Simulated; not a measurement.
# MgO (Periclase, Fm-3m): modes against uniaxial strain along [001], part 2 of 3

Aim: how do the optical modes of MgO (Periclase, Fm-3m) shift and split under this strain?

DFT PBEsol, scalar-relativistic, plane waves, PAW; PAW set soft_1.

So far. Step 3 (Tight relaxation): The forces vanish by symmetry and the pressure is -0.005 GPa, within the tolerances set. The cell now holds 9.36 Å³/atom.

The database entry behind the starting cell differs from later determinations by our own check (about 0.1 % long), so it need not match the best structure at ambient conditions.

## 4. Modes at rest

The modes at rest are the reference of the series, and the response to a field gives the dielectric tensor and the Born charges.

input.yaml reads:

```yaml
crystal:
  lattice:
    - [0.0, 2.1074832141, 2.1074832141]
    - [2.1074832141, 0.0, 2.1074832141]
    - [2.1074832141, 2.1074832141, 0.0]
  atoms:
    - { symbol: O, position: [0.5, 0.5, 0.5] }
    - { symbol: Mg, position: [0.0, 0.0, 0.0] }
kpoints:
  mp_grid: { grid: [12, 12, 12] }
hamiltonian:
  xc: pbesol
  pseudopotentials: { kind: paw, paw: { folder: soft_1 }, xc_functional: pbe }
scf:
  occupations: { method: fixed }
output:
  eigenvalues: true
phonons:
  method: dfpt
  dielectric: true
  rigid_motions: translations
```

Started as:

```bash
dft run input.yaml --threads 4 --pin off --max-ram 10240MiB --backend cpu --events-out ev --progress --plain --runs-dir out
```

Numbers of over 12 decimals in the logs are rounded to 6 here.

What it wrote:

```text
[...]
Crystal: 2 atoms, lattice volume = 18.721 Å³
Basis set: ecut = 420 eV, 339 PW (Γ), exchange–correlation on 40×40×40 points (8 copies of the dense FFT grid, shifted against one another)
Bands: 12, of which v1, the nominal top of the filled ones, is band 8 counted from 1 (7 counted from 0)
Symmetry: 48 space group operations
k-points: 163 of 1728 (irreducible under 8 space group operations, time reversal used)
[...]
SCF iter   1: F=—  HF=-2475.879365 eV  |F-HF|=—  |Δ(HF+E_count)|=         —  Δρ=7.14e-2  dr2=4.76e-1  ethr=3.10e-3  ⟨swp⟩=4.5  Hψ=10536  notcnv=0  defer=199
[...]
SCF iter   8: F=-2475.874240 eV  HF=-2475.874240 eV  |F-HF|=4.09e-12  |Δ(HF+E_count)|=  5.06e-10  Δρ=2.14e-7  dr2=4.48e-12  ethr=1.00e-12  ⟨swp⟩=7.0  Hψ=10574  notcnv=0
SCF 1 converged in 8 iterations: F = -2475.874240 eV  dr2 = 4.48e-12
[...]
NSCF: frozen V_eff on 1 k-points
DFPT response loops at Γ: preconditioner auto → none (the input reference at scf.mixing.eps_inf says where Resta's filter doesn't serve); β = 0.50; Broyden in place of MSR1
SCF converged after 8 iterations
Free energy (F): -2475.874240 eV
[...]
Internal energy: -2475.874240 eV  (E = F + TS)
E sigma→0 (E₀):  -2475.874240 eV
Fermi energy:    7.908777 eV
[...]
--- Band table (eV; the first three rows and the last of 163) ---
  k-point 0: bands = [... 4 lower, -9.2709, 7.9088, 7.9088, 7.9088, 12.5291, 23.5484, 23.5484, 23.5484]
  k-point 1: bands = [... 4 lower, -9.1933, 7.4306, 7.8612, 7.8612, 12.9889, 22.5704, 23.7171, 23.7171]
  k-point 2: bands = [... 4 lower, -8.9740, 6.3821, 7.7341, 7.7341, 13.9557, 21.1950, 24.1167, 24.1167]
  k-point 162: bands = [... 4 lower, -7.6378, 4.9361, 4.9361, 6.1251, 19.3973, 19.3973, 19.9585, 23.2874]
--- Phonons (Γ-DFPT): 2 representative perturbations + reference, on 163 of 1728 k-points (Σ response iterations 7) ---
  k mesh reduced under 8 symmetry operations, with k and −k counted as one. Each operation leaves every solved perturbation unchanged. A smaller set is not considered because the run solves the response to a homogeneous field
  ASR residual: 1.504e-4 → 0.000e0 eV/Å²; symmetrization residual: 1.901e-6 eV/Å²
  ASR residual per site (eV/Å²): 1.50e-4 9.77e-5
  Γ frequencies (cm⁻¹): 0.00 0.00 0.00 387.15 387.15 387.15
  ε∞ (high-frequency dielectric tensor):
        3.245086     0.000000     0.000000
        0.000000     3.245086    -0.000000
        0.000000     0.000000     3.245086
  ε⁰ (static dielectric tensor: ions relaxed, cell fixed):
       10.374485    -0.000000     0.000000
       -0.000000    10.374485    -0.000000
        0.000000     0.000000    10.374485
  ε⁰ − ε∞ (ionic part):
        7.129399    -0.000000     0.000000
       -0.000000     7.129399     0.000000
        0.000000     0.000000     7.129399
  softest optical mode at Γ: 387.15 cm⁻¹; the repairs (sum rule, projections) moved no ω² at Γ by more than (1.66 cm⁻¹)²
  Born effective charges Z* (e; rows j = field, columns β = displacement):
    site 0:
        -1.98049    0.00000   -0.00000
         0.00000   -1.98049   -0.00000
         0.00000    0.00000   -1.98049
    site 1:
         1.98049   -0.00000    0.00000
         0.00000    1.98049    0.00000
         0.00000   -0.00000    1.98049
  Z* charge neutrality: 8.721e-6 e pre-enforcement
  k-mesh period / interband length: 35.8 Å / 1.48 Å = 24.20 at k = (0.0000, 0.0000, 0.0000), direct gap 4.620 eV — 14 or more, which is no proof of convergence
  optical modes at Γ without the LO–TO term, one row a degenerate level:
      ω (cm⁻¹)  modes    IR ((D/Å)²/amu)
        387.15      3            28.1378
  optical modes at Γ + LO–TO along q̂ = [1.0000, 0.0000, 0.0000]:
      ω (cm⁻¹)  modes    IR ((D/Å)²/amu)
        387.15      2            18.7585
        692.22      1             9.3793
  optical modes at Γ + LO–TO along q̂ = [0.0000, 1.0000, 0.0000]:
      ω (cm⁻¹)  modes    IR ((D/Å)²/amu)
        387.15      2            18.7585
        692.22      1             9.3793
  optical modes at Γ + LO–TO along q̂ = [0.0000, 0.0000, 1.0000]:
      ω (cm⁻¹)  modes    IR ((D/Å)²/amu)
        387.15      2            18.7585
        692.22      1             9.3793
```

It took 34 s on 4 threads of Intel Xeon at 2.50GHz (Skylake/Cascade Lake), shared host; peak memory 0.41 GiB.

The column dr2 measures how far the density is from self-consistency, as an energy; F and HF (Harris–Foulkes) agree once it is small.

Numbers from this step:

```
sum-rule residual before enforcement                    : 1.50e-4 eV/Å²
miss of the charge sum rule                             : 8.72e-6 e
point group                                             : m-3m
highest optical mode at the zone centre (no LO-TO term) : 387.1 cm⁻¹
lowest optical zone-centre mode                         : 387.1 cm⁻¹
mean high-frequency dielectric constant                 : 3.245
largest Born charge (third of the trace)                : -1.980 e
mean static dielectric constant                         : 10.37
top of the zone-centre spectrum with the field          : 692.2 cm⁻¹
```

Without the LO-TO term. Patterns of degenerate modes are one choice out of their space. Modes at Γ, with each element's share of the kinetic energy:

| mode | frequency (cm⁻¹) | symmetry | O % | Mg % |
| --- | --- | --- | --- | --- |
| 1 | 0.0 | acoustic | 40 | 60 |
| 2 | 0.0 | acoustic | 40 | 60 |
| 3 | 0.0 | acoustic | 40 | 60 |
| 4 | 387.1 | T1u | 60 | 40 |
| 5 | 387.1 | T1u | 60 | 40 |
| 6 | 387.1 | T1u | 60 | 40 |

Displacements in mode 4 (387.1 cm⁻¹), the largest set to 1:
```
O1   1.00  0.00  0.00
Mg2 -0.66  0.00  0.00
```

Optical modes at the zone centre, without and with the macroscopic field of the longitudinal modes; each column is sorted by frequency, so a row need not hold one and the same mode. Modes with and without the field, by row:

| rank among optical modes | no field (cm⁻¹) | q along (1, 0, 0) (cm⁻¹) |
| --- | --- | --- |
| 1 | 387.1 | 387.1 |
| 2 | 387.1 | 387.1 |
| 3 | 387.1 | 692.2 |

Born charge (rows field, columns displacement) (e), principal values of the symmetric part by kind of site:

| atom | atoms with these values | low | middle | high | mean |
| --- | --- | --- | --- | --- | --- |
| O1 | 1 | -1.98 | -1.98 | -1.98 | -1.98 |
| Mg2 | 1 | 1.98 | 1.98 | 1.98 | 1.98 |

In full for Mg2:

```
1.98 0.00 0.00
0.00 1.98 0.00
0.00 0.00 1.98
```

High-frequency dielectric tensor:

```
3.25 0.00 0.00
0.00 3.25 0.00
0.00 0.00 3.25
```

Static dielectric tensor (ions relaxed, fixed cell):

```
10.37  0.00  0.00
 0.00 10.37  0.00
 0.00  0.00 10.37
```

Transverse modes. Infrared lines, with heights relative to the strongest:

| position (cm⁻¹) | label | relative intensity |
| --- | --- | --- |
| 387 | T1u | 100 |

Before it was imposed, the acoustic sum rule was missed by 1.5e-4 eV/Å² and the charge sum rule by 8.7e-6 e. Small misses are needed for a sound result but don't prove that mesh and cutoff are converged. The lowest optical mode is real, 387 cm⁻¹.

## 5. A member of the series: uniaxial strain of +4 % along [001]

The cell takes a uniaxial strain of +4 % along [001]. The strained length and the angles are held, while the rest of the cell and the atoms relax.

input.yaml, the sections that differ from step 4:

```yaml
crystal:
  lattice:
    - [0.0, 2.0935580664, 2.1917825425]
    - [2.0935580664, 0.0, 2.1917825425]
    - [2.0935580664, 2.0935580664, 0.0]
  atoms:
    - { symbol: O, position: [0.5, 0.5, 0.5] }
    - { symbol: Mg, position: [0.0, 0.0, 0.0] }
  conventional_axes: [[-1, 1, 1], [1, -1, 1], [1, 1, -1]]
output:
  forces: true
  stress: true
  eigenvalues: true
relax:
  adjacent_minimum: "off"
  f_tol: 0.001
  max_steps: 60
  cell: { stress_tol: 0.01, fix: [c, angles] }
# kpoints, hamiltonian, scf: as in step 4
# phonons: removed
```

What it wrote:

```text
[...]
Crystal: 2 atoms, lattice volume = 19.213 Å³
Basis set: ecut = 420 eV, 371 PW (Γ), exchange–correlation on 48×48×40 points (8 copies of the dense FFT grid, shifted against one another)
Bands: 12, of which v1, the nominal top of the filled ones, is band 8 counted from 1 (7 counted from 0)
Symmetry: 16 space group operations
[...]
k-points: 163 of 1728
[...]
k-point 162: bands = [... 4 lower, -8.0221, 3.5216, 6.4462, 6.4462, 16.8963, 17.3363, 19.9432, 26.5095]
--- Relaxed structure (4 steps of the walk, 4 accepted, 2 SCFs on fresh bases) ---
[...]
cell:  # Å, volume = 19.1353 Å³
    - [0.0, 2.089318, 2.1917825425]
    - [2.089318, 0, 2.1917825425]
    - [2.089318, 2.089318, 0]
  atoms:
    - { symbol: O, position: [0.5, 0.5, 0.5] }
    - { symbol: Mg, position: [0, 0, 0] }
[key lines of the parts left out:]
SCF converged after 4 iterations
Free energy (F): -2475.854493 eV
Fermi energy:    7.697028 eV
P = ⅓ Tr σ = -2.6235 GPa (-26.235 kbar)
```

Run time: 19 s. Hardware: 4 threads; peak memory 0.35 GiB; 34 s of CPU time.

Relaxation path:

| step | energy less that of the first step (eV) | largest force component (eV/Å) | pressure (GPa) | volume (Å³) |
| --- | --- | --- | --- | --- |
| 1 | 0.0000 | 0.0000 | -3.26 | 19.21 |
| 2 | -0.0002 | 0.0000 | -3.03 | 19.19 |
| 3 | -0.0004 | 0.0000 | -2.61 | 19.14 |
| 4* | -0.0002 | 0.0000 | -2.63 | 19.14 |
| 5 | -0.0002 | 0.0000 | -2.62 | 19.14 |
| 6* | -0.0002 | 0.0000 | -2.62 | 19.14 |

Relaxation steps marked * repeat the geometry before them on a plane-wave basis chosen anew for their cell, so energy and pressure can jump there.

Forces are held to the 16 operations that the run works with; a distortion that breaks them can't arise in this run.

| conventional cell, symmetrised | before | after | change |
| --- | --- | --- | --- |
| a (Å) | 2.961 | 2.955 | -0.2 % |
| b (Å) | 2.961 | 2.955 | -0.2 % |
| c (Å) | 4.384 | 4.384 | -0.0 % |
| volume (Å³/atom) | 9.61 | 9.57 | -0.4 % |

The relaxed structure:

```xyz
2
Lattice="0.0000 2.0893 2.1918 2.0893 0.0000 2.1918 2.0893 2.0893 0.0000" Properties=species:S:1:pos:R:3 pbc="T T T"
O     2.0893    2.0893    2.1918
Mg    0.0000    0.0000    0.0000
```

This step gave:

```
pressure          : -2.624 GPa
gap on the k-mesh : 4.341 eV
volume per atom   : 9.568 Å³
```

The forces vanish by symmetry.

## 6. Modes of this member: uniaxial strain of +4 % along [001]

The zone-centre modes follow for uniaxial strain of +4 % along [001], with the response to a field.

input.yaml, the sections that differ from step 5:

```yaml
crystal:
  lattice:
    - [0.0, 2.089317654, 2.1917825425]
    - [2.089317654, 0.0, 2.1917825425]
    - [2.089317654, 2.089317654, 0.0]
  atoms:
    - { symbol: O, position: [0.5, 0.5, 0.5] }
    - { symbol: Mg, position: [0.0, 0.0, 0.0] }
output:
  eigenvalues: true
phonons:
  method: dfpt
  dielectric: true
  rigid_motions: translations
# kpoints, hamiltonian, scf: as in step 5
# relax: removed
```

What it wrote:

```text
[...]
Crystal: 2 atoms, lattice volume = 19.135 Å³
Basis set: ecut = 420 eV, 371 PW (Γ), exchange–correlation on 48×48×48 points (8 copies of the dense FFT grid, shifted against one another)
Bands: 12, of which v1, the nominal top of the filled ones, is band 8 counted from 1 (7 counted from 0)
Symmetry: 16 space group operations
k-points: 476 of 1728 (irreducible under 2 space group operations, time reversal used)
[...]
SCF iter   1: F=—  HF=-2475.866199 eV  |F-HF|=—  |Δ(HF+E_count)|=         —  Δρ=7.15e-2  dr2=4.90e-1  ethr=3.10e-3  ⟨swp⟩=4.5  Hψ=30863  notcnv=0  defer=588
[...]
SCF iter   8: F=-2475.854493 eV  HF=-2475.854493 eV  |F-HF|=8.96e-11  |Δ(HF+E_count)|=   1.48e-9  Δρ=1.02e-6  dr2=6.83e-11  ethr=1.00e-12  ⟨swp⟩=6.6  Hψ=35149  notcnv=0
SCF 1 converged in 8 iterations: F = -2475.854493 eV  dr2 = 6.83e-11
[...]
SCF converged after 8 iterations
Free energy (F): -2475.854493 eV
[...]
Internal energy: -2475.854493 eV  (E = F + TS)
E sigma→0 (E₀):  -2475.854493 eV
Fermi energy:    7.697025 eV
[...]
--- Band table (eV; the first three rows and the last of 476) ---
  k-point 0: bands = [... 4 lower, -9.4338, 7.6043, 7.6043, 7.6970, 12.0381, 22.8476, 23.3519, 23.3519]
  k-point 1: bands = [... 4 lower, -9.3591, 7.1551, 7.5651, 7.6190, 12.5000, 22.1857, 23.1815, 23.5230]
  k-point 2: bands = [... 4 lower, -9.1482, 6.1251, 7.4592, 7.4762, 13.4675, 20.8232, 23.4838, 23.9495]
  k-point 475: bands = [... 4 lower, -8.0221, 3.5216, 6.4462, 6.4462, 16.8963, 17.3363, 19.9432, 26.5095]
[...]
ASR residual: 7.951e-4 → 0.000e0 eV/Å²; symmetrization residual: 1.460e-6 eV/Å²
  ASR residual per site (eV/Å²): 1.38e-4 7.95e-4
  Γ frequencies (cm⁻¹): 0.00 0.00 0.00 260.91 418.29 418.29
  ε∞ (high-frequency dielectric tensor):
        3.233032    -0.000000     0.000000
        0.000000     3.233032     0.000000
        0.000000     0.000000     3.350248
  ε⁰ (static dielectric tensor: ions relaxed, cell fixed):
        9.182814    -0.000000    -0.000000
       -0.000000     9.182814     0.000000
       -0.000000     0.000000    19.214358
  ε⁰ − ε∞ (ionic part):
        5.949782    -0.000000    -0.000000
       -0.000000     5.949782     0.000000
       -0.000000     0.000000    15.864110
[...]
Born effective charges Z* (e; rows j = field, columns β = displacement):
    site 0:
        -1.97630    0.00000    0.00000
         0.00000   -1.97630    0.00000
        -0.00000    0.00000   -2.01292
    site 1:
         1.97630   -0.00000   -0.00000
         0.00000    1.97630   -0.00000
         0.00000    0.00000    2.01292
  Z* charge neutrality: 1.322e-5 e pre-enforcement
[...]
optical modes at Γ without the LO–TO term, one row a degenerate level:
      ω (cm⁻¹)  modes    IR ((D/Å)²/amu)
        260.91      1             9.6889
        418.29      2            18.6792
  optical modes at Γ + LO–TO along q̂ = [1.0000, 0.0000, 0.0000]:
      ω (cm⁻¹)  modes    IR ((D/Å)²/amu)
        260.91      1             9.6889
        418.29      1             9.3396
        704.95      1             9.3396
  optical modes at Γ + LO–TO along q̂ = [0.0000, 1.0000, 0.0000]:
      ω (cm⁻¹)  modes    IR ((D/Å)²/amu)
        260.91      1             9.6889
        418.29      1             9.3396
        704.95      1             9.3396
  optical modes at Γ + LO–TO along q̂ = [0.0000, 0.0000, 1.0000]:
      ω (cm⁻¹)  modes    IR ((D/Å)²/amu)
        418.29      2            18.6792
        624.84      1             9.6889
```

The job ended after 54 s (4 threads; peak memory 0.64 GiB).

Numbers from this step:

```yaml
sum_rule_residual_before_enforcement: 7.95e-4 eV/Å²
miss_of_the_charge_sum_rule: 1.32e-5 e
point_group: 4/mmm
highest_optical_mode_at_the_zone_centre_no_lo_to_term: 418.3 cm⁻¹
lowest_optical_zone_centre_mode: 260.9 cm⁻¹
mean_high_frequency_dielectric_constant: 3.272
largest_born_charge_third_of_the_trace: -1.989 e
mean_static_dielectric_constant: 12.53
top_of_the_zone_centre_spectrum_with_the_field: 705.0 cm⁻¹
```

Without the LO-TO term. Patterns of degenerate modes are one choice out of their space. The modes at Γ (shares of kinetic energy by element, %):

| mode | frequency (cm⁻¹) | symmetry | O % | Mg % |
| --- | --- | --- | --- | --- |
| 1 | 0.0 | acoustic | 40 | 60 |
| 2 | 0.0 | acoustic | 40 | 60 |
| 3 | 0.0 | acoustic | 40 | 60 |
| 4 | 260.9 | A2u | 60 | 40 |
| 5 | 418.3 | Eu | 60 | 40 |
| 6 | 418.3 | Eu | 60 | 40 |

Displacements in mode 4 (260.9 cm⁻¹), the largest set to 1:
```
O1   0.00  0.00  1.00
Mg2  0.00  0.00 -0.66
```

Displacements in mode 5 (418.3 cm⁻¹), the largest set to 1:
```
O1   1.00  0.00  0.00
Mg2 -0.66  0.00  0.00
```

Transverse modes. Lines of the infrared spectrum (strongest = 100):

| position (cm⁻¹) | label | relative intensity |
| --- | --- | --- |
| 261 | A2u | 52 |
| 418 | Eu | 100 |

Without the LO-TO term the lowest optical mode is real, 261 cm⁻¹, and the highest lies at 418.3 cm⁻¹.

## 7. Relaxation of a member: uniaxial strain of -4 % along [001]

The cell takes a uniaxial strain of -4 % along [001]. The strained length and the angles are held, while the rest of the cell and the atoms relax.

input.yaml, the sections that differ from step 6:

```yaml
crystal:
  lattice:
    - [0.0, 2.1233597173, 2.0231838857]
    - [2.1233597173, 0.0, 2.0231838857]
    - [2.1233597173, 2.1233597173, 0.0]
  atoms:
    - { symbol: O, position: [0.5, 0.5, 0.5] }
    - { symbol: Mg, position: [0.0, 0.0, 0.0] }
  conventional_axes: [[-1, 1, 1], [1, -1, 1], [1, 1, -1]]
output:
  forces: true
  stress: true
  eigenvalues: true
relax:
  adjacent_minimum: "off"
  f_tol: 0.001
  max_steps: 60
  cell: { stress_tol: 0.01, fix: [c, angles] }
# kpoints, hamiltonian, scf: as in step 6
# phonons: removed
```

What it wrote:

```text
[...]
Crystal: 2 atoms, lattice volume = 18.244 Å³
Basis set: ecut = 420 eV, 339 PW (Γ), exchange–correlation on 40×40×48 points (8 copies of the dense FFT grid, shifted against one another)
Bands: 12, of which v1, the nominal top of the filled ones, is band 8 counted from 1 (7 counted from 0)
Symmetry: 16 space group operations
[...]
k-points: 163 of 1728
[...]
k-point 162: bands = [... 4 lower, -7.4158, 4.1168, 6.6251, 6.6251, 16.7814, 18.2203, 21.7612, 26.8955]
--- Relaxed structure (4 steps of the walk, 4 accepted, 2 SCFs on fresh bases) ---
[...]
cell:  # Å, volume = 18.3436 Å³
    - [0.0, 2.129167, 2.0231838857]
    - [2.129167, 0, 2.0231838857]
    - [2.129167, 2.129167, 0]
  atoms:
    - { symbol: O, position: [0.5, 0.5, 0.5] }
    - { symbol: Mg, position: [0, 0, 0] }
[key lines of the parts left out:]
SCF converged after 5 iterations
Free energy (F): -2475.846275 eV
Fermi energy:    8.194729 eV
P = ⅓ Tr σ = 4.2603 GPa (42.603 kbar)
```

Run time: 15 s. Hardware: 4 threads; peak memory 0.34 GiB.

Step by step:

| step | energy less that of the first step (eV) | largest force component (eV/Å) | pressure (GPa) | volume (Å³) |
| --- | --- | --- | --- | --- |
| 1 | 0.0000 | 0.0000 | 5.12 | 18.24 |
| 2 | -0.0001 | 0.0000 | 4.82 | 18.28 |
| 3 | 0.0000 | 0.0000 | 4.27 | 18.34 |
| 4* | -0.0003 | 0.0000 | 4.29 | 18.34 |
| 5 | -0.0003 | 0.0000 | 4.26 | 18.34 |
| 6* | -0.0003 | 0.0000 | 4.26 | 18.34 |

Relaxation steps marked * repeat the geometry before them on a plane-wave basis chosen anew for their cell, so energy and pressure can jump there.

Forces are held to the 16 operations that the run works with; a distortion that breaks them can't arise in this run.

| conventional cell, symmetrised | before | after | change |
| --- | --- | --- | --- |
| a (Å) | 3.003 | 3.011 | +0.3 % |
| b (Å) | 3.003 | 3.011 | +0.3 % |
| c (Å) | 4.046 | 4.046 | +0.0 % |
| volume (Å³/atom) | 9.12 | 9.17 | +0.5 % |

Final coordinates:

```
O Mg
1.0
     0.00000    2.12917    2.02318
     2.12917    0.00000    2.02318
     2.12917    2.12917    0.00000
O Mg
1 1
Direct
  0.50000 0.50000 0.50000
  0.00000 0.00000 0.00000
```

This step gave:

```
pressure          : 4.260 GPa
gap on the k-mesh : 4.762 eV
volume per atom   : 9.172 Å³
```

The forces vanish by symmetry.

[end of part 2 of 3]

[Logs are printed without paths, hosts, clocks, repeated set-up lines and the standing remarks that a program may print on its own settings, such as how far it seeks lower states.]

[Hosts, paths, dates, database ids (printed as entryN), source tags and the programs' standing remarks are cut or masked in the printed files.]
